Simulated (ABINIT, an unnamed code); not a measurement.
# CsCaH3 (Pm-3m): one start, several treatments of the self-energy, part 2 of 2

Aim: compare treatments of exchange, screening and correlation for the gap of CsCaH3 (Pm-3m).

ABINIT 10.8.3.22 (patched build); LDA and many-body steps on it, plane waves. Known limits of the many-body steps: not at the basis limit; no spin-orbit coupling; coarse k mesh.

So far. Step 5 (G0W0, von der Linden-Horsch plasmon pole): Against G0W0 in ABINIT (2×2×2 mesh, 76 bands, screening to 114.3 eV, Godby-Needs plasmon pole), the gap moves by +0.192 eV. Step 6 (G0W0, Engel-Farid plasmon pole): Against G0W0 in ABINIT (2×2×2 mesh, 76 bands, screening to 114.3 eV, Godby-Needs plasmon pole), the gap moves by +0.039 eV.

### Step 7. One-shot COHSEX

This step: one-shot COHSEX on LDA, plane waves, norm-conserving pseudopotentials.

Contents of run.abi:

```
acell 3*1.0 Angstrom
rprim 
  4.621186000000 0.000000000000 0.000000000000
  0.000000000000 4.621186000000 0.000000000000
  0.000000000000 0.000000000000 4.621186000000
ntypat 3
znucl 55 20 1
natom 5
typat 1 2 3 3 3
xred 
  0.000000000000 0.000000000000 0.000000000000
  0.500000000000 0.500000000000 0.500000000000
  0.500000000000 0.000000000000 0.500000000000
  0.000000000000 0.500000000000 0.500000000000
  0.500000000000 0.500000000000 0.000000000000
pp_dirpath "pseudos"
pseudos "Cs.upf, Ca.upf, H.upf"
ecut 31
ngkpt 2 2 2
nshiftk 1
shiftk 0 0 0
kptopt 1
chksymbreak 0
istwfk *1
occopt 1
irdwfk 1
optdriver 4
nband 76
gwcalctyp 7
ecutsigx 31
symsigma 1
nkptgw 2
kptgw 
  0.5000000000 0.5000000000 0.0000000000
  0.0000000000 0.0000000000 0.0000000000
bdgw 
  10 14
  10 14
ecuteps 4.2
irdscr 1
indata_prefix "in"
outdata_prefix "out"
tmpdata_prefix "tmp"
```

Started as:

```sh
abinit run.abi > log
```

Numbers of over 12 decimals in the logs are rounded to 6 here.

The log of the run:

```text
.Version 10.8.3.22 of ABINIT. v10.8.2 released Aug 2026.

 Symmetries : space group Pm -3 m (#221); Bravais cP (primitive cubic)
[... echo of the input left out ...]
== DATASET  1 ==================================================================
-   mpi_nproc: 1, omp_nthreads: -1 (-1 if OMP is not activated)

--- !DatasetInfo
iteration_state: {dtset: 1, }
dimensions: {natom: 5, nkpt: 4, mband: 76, nsppol: 1, nspinor: 1, nspden: 1, mpw: 5520, }
cutoff_energies: {ecut:  31.0, pawecutdg:  -1.0, }
[...]
Band     E0 <VxcDFT>   SigX SigC(E0)      Z dSigC/dE  Sig(E)    E-E0       E
[...]
13   6.757 -12.781  -5.761  -5.749   1.000   0.000 -11.510   1.271   8.028
       14   6.757 -12.781  -5.761  -5.749   1.000   0.000 -11.510   1.271   8.028

== END DATASET(S) ==============================================================
================================================================================

 -outvars: echo values of variables after computation  --------
           etotal      0.0000000000E+00
            nband          76
             nkpt           4
          spgroup         221
 [... the other variables as echoed above ...]

 Calculation completed.
```

Numbers from this step:

* quasiparticle gap on the points computed: 6.041 eV
* starting gap on the mesh: 2.810 eV
* k of the valence top: 0.5, 0.5, 0
* k of the conduction bottom: 0.5, 0.5, 0
* least direct quasiparticle gap on the computed points: 6.041 eV

Against G0W0 in ABINIT (2×2×2 mesh, 76 bands, screening to 114.3 eV, Godby-Needs plasmon pole), the gap moves by +0.953 eV.

### Step 8. One-shot Hartree-Fock

This step: one-shot Hartree-Fock on LDA, plane waves, norm-conserving pseudopotentials.

Changes to run.abi since step 7:

```diff
@@ -27,4 +27,4 @@
 optdriver 4
-nband 76
-gwcalctyp 7
+nband 15
+gwcalctyp 5
 ecutsigx 31
@@ -38,4 +38,4 @@
   10 14
-ecuteps 4.2
-irdscr 1
+ixc_sigma 40
+fftgw 31
 indata_prefix "in"
```

Started as:

```sh
abinit run.abi > log
```

The log of the run:

```text
.Version 10.8.3.22 of ABINIT. v10.8.2 released Aug 2026.

 Symmetries : space group Pm -3 m (#221); Bravais cP (primitive cubic)
[... echo of the input left out ...]
== DATASET  1 ==================================================================
-   mpi_nproc: 1, omp_nthreads: -1 (-1 if OMP is not activated)

--- !DatasetInfo
iteration_state: {dtset: 1, }
dimensions: {natom: 5, nkpt: 4, mband: 15, nsppol: 1, nspinor: 1, nspden: 1, mpw: 5520, }
cutoff_energies: {ecut:  31.0, pawecutdg:  -1.0, }
[...]
Band     E0 <VxcDFT>   SigX SigC(E0)      Z dSigC/dE  Sig(E)    E-E0       E
[...]
13   6.757 -12.781  -5.761   0.000   1.000   0.000  -5.761   7.020  13.777
       14   6.757 -12.781  -5.761   0.000   1.000   0.000  -5.761   7.020  13.777

== END DATASET(S) ==============================================================
================================================================================

 -outvars: echo values of variables after computation  --------
           etotal      0.0000000000E+00
            nband          15
             nkpt           4
          spgroup         221
 [... the other variables as echoed above ...]

 Calculation completed.
```

Numbers from this step:

```yaml
quasiparticle_gap_on_the_points_computed: 11.10 eV
starting_gap_on_the_mesh: 2.810 eV
k_of_the_valence_top: 0.5, 0.5, 0
k_of_the_conduction_bottom: 0.5, 0.5, 0
least_direct_quasiparticle_gap_on_the_computed_points: 11.10 eV
```

Against G0W0 in ABINIT (2×2×2 mesh, 76 bands, screening to 114.3 eV, Godby-Needs plasmon pole), the gap moves by +6.014 eV.

### Step 9. Screening, 2×2×2 mesh, 76 bands, screening to 114.3 eV

This step: RPA screening on LDA, plane waves, norm-conserving pseudopotentials.

Changes to run.abi since step 8:

```diff
@@ -26,16 +26,14 @@
 irdwfk 1
-optdriver 4
-nband 15
-gwcalctyp 5
-ecutsigx 31
-symsigma 1
-nkptgw 2
-kptgw 
-  0.5000000000 0.5000000000 0.0000000000
-  0.0000000000 0.0000000000 0.0000000000
-bdgw 
-  10 14
-  10 14
-ixc_sigma 40
-fftgw 31
+optdriver 3
+nband 76
+ecuteps 4.2
+inclvkb 2
+awtr 1
+symchi 1
+gwcalctyp 2
+nfreqre 16
+freqremax 40 eV
+nfreqim 8
+spmeth 1
+nomegasf 120
 indata_prefix "in"
```

Started as:

```sh
abinit run.abi > log
```

The log of the run:

```text
.Version 10.8.3.22 of ABINIT. v10.8.2 released Aug 2026.

 Symmetries : space group Pm -3 m (#221); Bravais cP (primitive cubic)
[... echo of the input left out ...]
== DATASET  1 ==================================================================
-   mpi_nproc: 1, omp_nthreads: -1 (-1 if OMP is not activated)

--- !DatasetInfo
iteration_state: {dtset: 1, }
dimensions: {natom: 5, nkpt: 4, mband: 76, nsppol: 1, nspinor: 1, nspden: 1, mpw: 5520, }
cutoff_energies: {ecut:  31.0, pawecutdg:  -1.0, }
electrons: {nelect:   2.20000000E+01, charge:   0.00000000E+00, occopt:   1.00000000E+00, tsmear:   1.00000000E-02, }

 SCREENING: Calculation of the susceptibility and dielectric matrices

 Based on a program developped by R.W. Godby, V. Olevano, G. Onida, and L. Reining.
 Incorporated in ABINIT by V. Olevano, G.-M. Rignanese, and M. Torrent.
.Using double precision arithmetic ; gwpc =  8

[... cell and pseudopotentials left out ...]
--------------------------------------------------------------------------------

 ==== K-mesh for the wavefunctions ====
 Number of points in the irreducible wedge :     4
[... list of points left out ...]
 Together with 48 symmetry operations and time-reversal symmetry
 yields     8 points in the full Brillouin Zone.

 ==== Q-mesh for the screening function ====
 Number of points in the irreducible wedge :     4
[... list of points left out ...]
 Together with 48 symmetry operations and time-reversal symmetry
 yields     8 points in the full Brillouin Zone.

 setmesh: FFT mesh size selected  =    30x   30x   30
          total number of points  =        27000

 vcoul_init : cutoff-mode = AUXILIARY_FUNCTION
 q-points for optical limit:   1
     1)      0.000010    0.000020    0.000030

- screening: taking advantage of time-reversal symmetry
- Maximum band index for partially occupied states nbvw = 11
- Remaining bands to be divided among processors   nbcw = 65
- Number of bands treated by each node ~65

 Number of electrons calculated from density =   22.0000; Expected =   22.0000
 average of density, n =  0.033034
 r_s =    1.9334
 omega_plasma =   17.5323 [eV]

 calculating chi0 at frequencies [eV] :
  1    0.000000E+00    0.000000E+00
  2    2.666667E+00    0.000000E+00
  3    5.333333E+00    0.000000E+00
[...]
23    0.000000E+00    4.465167E+01
 24    0.000000E+00    6.287004E+01

--------------------------------------------------------------------------------
  q-point number  1        q = ( 0.000000, 0.000000, 0.000000) [r.l.u.]
--------------------------------------------------------------------------------
[... chi0 elements left out ...]
  [... further frequencies ...]

 No. of calculated frequencies >  15, stop printing
 For q-point:  0.000010 0.000020 0.000030
  dielectric constant =   4.3496
  dielectric constant without local fields =   4.9107

  Average fulfillment of the sum rule on Im[epsilon] for q-point    1 :     65.34  [%]
[... wings left out ...]
  q-point number  2        q = ( 0.500000, 0.000000, 0.000000) [r.l.u.]
--------------------------------------------------------------------------------
[... chi0 elements left out ...]
  [... further frequencies ...]

 No. of calculated frequencies >  15, stop printing
  Average fulfillment of the sum rule on Im[epsilon] for q-point    2 :     74.72  [%]

 [... 2 further q-points ...]
```

Numbers from this step:

| Property | Result |
| --- | --- |
| ε∞ with local fields, on this mesh, along the program's q direction | 4.350 |
| the same without local fields | 4.911 |
| plasma frequency | 17.53 eV |
| plane waves in the screening matrix | 257 |

### Step 10. G0W0, contour deformation

This step: G0W0 on LDA, plane waves, norm-conserving pseudopotentials.

Changes to run.abi since step 9:

```diff
@@ -26,14 +26,16 @@
 irdwfk 1
-optdriver 3
+optdriver 4
 nband 76
+gwcalctyp 2
+ecutsigx 31
+symsigma 1
+nkptgw 2
+kptgw 
+  0.5000000000 0.5000000000 0.0000000000
+  0.0000000000 0.0000000000 0.0000000000
+bdgw 
+  10 14
+  10 14
 ecuteps 4.2
-inclvkb 2
-awtr 1
-symchi 1
-gwcalctyp 2
-nfreqre 16
-freqremax 40 eV
-nfreqim 8
-spmeth 1
-nomegasf 120
+irdscr 1
 indata_prefix "in"
```

Started as:

```sh
abinit run.abi > log
```

The log of the run:

```text
.Version 10.8.3.22 of ABINIT. v10.8.2 released Aug 2026.

 Symmetries : space group Pm -3 m (#221); Bravais cP (primitive cubic)
[... echo of the input left out ...]
== DATASET  1 ==================================================================
-   mpi_nproc: 1, omp_nthreads: -1 (-1 if OMP is not activated)

--- !DatasetInfo
iteration_state: {dtset: 1, }
dimensions: {natom: 5, nkpt: 4, mband: 76, nsppol: 1, nspinor: 1, nspden: 1, mpw: 5520, }
cutoff_energies: {ecut:  31.0, pawecutdg:  -1.0, }
[...]
Band     E0 <VxcDFT>   SigX SigC(E0)      Z dSigC/dE  Sig(E)    E-E0       E
[...]
14   6.757 -12.781  -5.761  -4.024   0.734  -0.363 -10.582   2.199   8.956
       14   0.000   0.000   0.000  -0.014   0.000   0.000  -0.010  -0.010  -0.010

== END DATASET(S) ==============================================================
================================================================================

 -outvars: echo values of variables after computation  --------
           etotal      0.0000000000E+00
            nband          76
             nkpt           4
          spgroup         221
 [... the other variables as echoed above ...]

 Calculation completed.
```

This step gave:

```yaml
g0w0_gap_on_the_points_computed: 4.943 eV
starting_gap_on_the_mesh: 2.810 eV
k_of_the_valence_top: 0.5, 0.5, 0
k_of_the_conduction_bottom: 0.5, 0.5, 0
least_direct_g0w0_gap_on_the_computed_points: 4.943 eV
```

Against G0W0 in ABINIT (2×2×2 mesh, 76 bands, screening to 114.3 eV, Godby-Needs plasmon pole), the gap moves by −0.145 eV.

### Step 11. The runs together

```
                                     run   mesh  bands  screening cutoff (eV)  DFT gap (eV)  gap on the mesh (eV)  direct (eV)  ε∞ used
          G0W0, Godby-Needs plasmon pole  2×2×2     76                  114.3         2.810                 5.088        5.088     4.33
G0W0, von der Linden-Horsch plasmon pole  2×2×2     76                  114.3         2.810                 5.280        5.280     4.33
          G0W0, Engel-Farid plasmon pole  2×2×2     76                  114.3         2.810                 5.127        5.127     4.33
                         one-shot COHSEX  2×2×2     76                  114.3         2.810                 6.041        6.041     4.33
                   one-shot Hartree-Fock  2×2×2      -                      -         2.810                11.102       11.102        -
               G0W0, contour deformation  2×2×2     76                  114.3         2.810                 4.943        4.943     4.35
```

### Step 12. Results

```
G0W0, Godby-Needs plasmon pole           : 5.088 eV
G0W0, von der Linden-Horsch plasmon pole : 5.280 eV
G0W0, Engel-Farid plasmon pole           : 5.127 eV
one-shot COHSEX                          : 6.041 eV
one-shot Hartree-Fock                    : 11.102 eV
G0W0, contour deformation                : 4.943 eV
known limits                             : not at the basis limit; no spin-orbit coupling; coarse k mesh
```

G0W0, von der Linden-Horsch plasmon pole: +0.192 eV against G0W0, Godby-Needs plasmon pole. G0W0, Engel-Farid plasmon pole: +0.039 eV against G0W0, Godby-Needs plasmon pole. One-shot COHSEX: +0.953 eV against G0W0, Godby-Needs plasmon pole. One-shot Hartree-Fock: +6.014 eV against G0W0, Godby-Needs plasmon pole. G0W0, contour deformation: −0.145 eV against G0W0, Godby-Needs plasmon pole. Bare exchange alone opens the gap to 11.10 eV; against G0W0, correlation takes back 6.01 eV. Static COHSEX lies above G0W0: it lacks the factor Z and overstates the Coulomb hole of the filled states. Bands and cutoff are finite, so the gap is not at the basis limit. The miss can reach some tenths of an eV and take either sign; the mesh is an error of its own. In the G0W0 runs levels were corrected at 2 k points alone, so a gap called «on the mesh» is the least over those, and an edge elsewhere would be missed. The 2×2×2 mesh is coarse for this cell, which bears on the long-range parts of exchange and screening. This is the ideal cubic cell; many perovskites, halides above all, are cubic only on average, and local tilts or off-centring can widen the gap. The many-body steps are scalar-relativistic: spin-orbit coupling is not in them.

[Paths, hosts, dates, memory and timing lines, banners, echoed tables and standing remarks are left out of the program output.]

[Logs are printed without paths, hosts, clocks, repeated set-up lines and the standing remarks that a program may print on its own settings, such as how far it seeks lower states.]

[Runs of the session that timed out or met a known fault of the program may be left out.]

[Hosts, paths, dates, database ids (printed as entryN), source tags and the programs' standing remarks are cut or masked in the printed files.]

[G0W0 gaps are taken among the corrected bands and points alone; a level outside them can change the order at an edge.]

[Where the unnamed code stands beside ABINIT at settings called matched, ABINIT's density can come from a denser mesh and the files from another edition; pairs whose starting gaps differed by over 0.03 eV were left out, so agreement reads better than it is.]
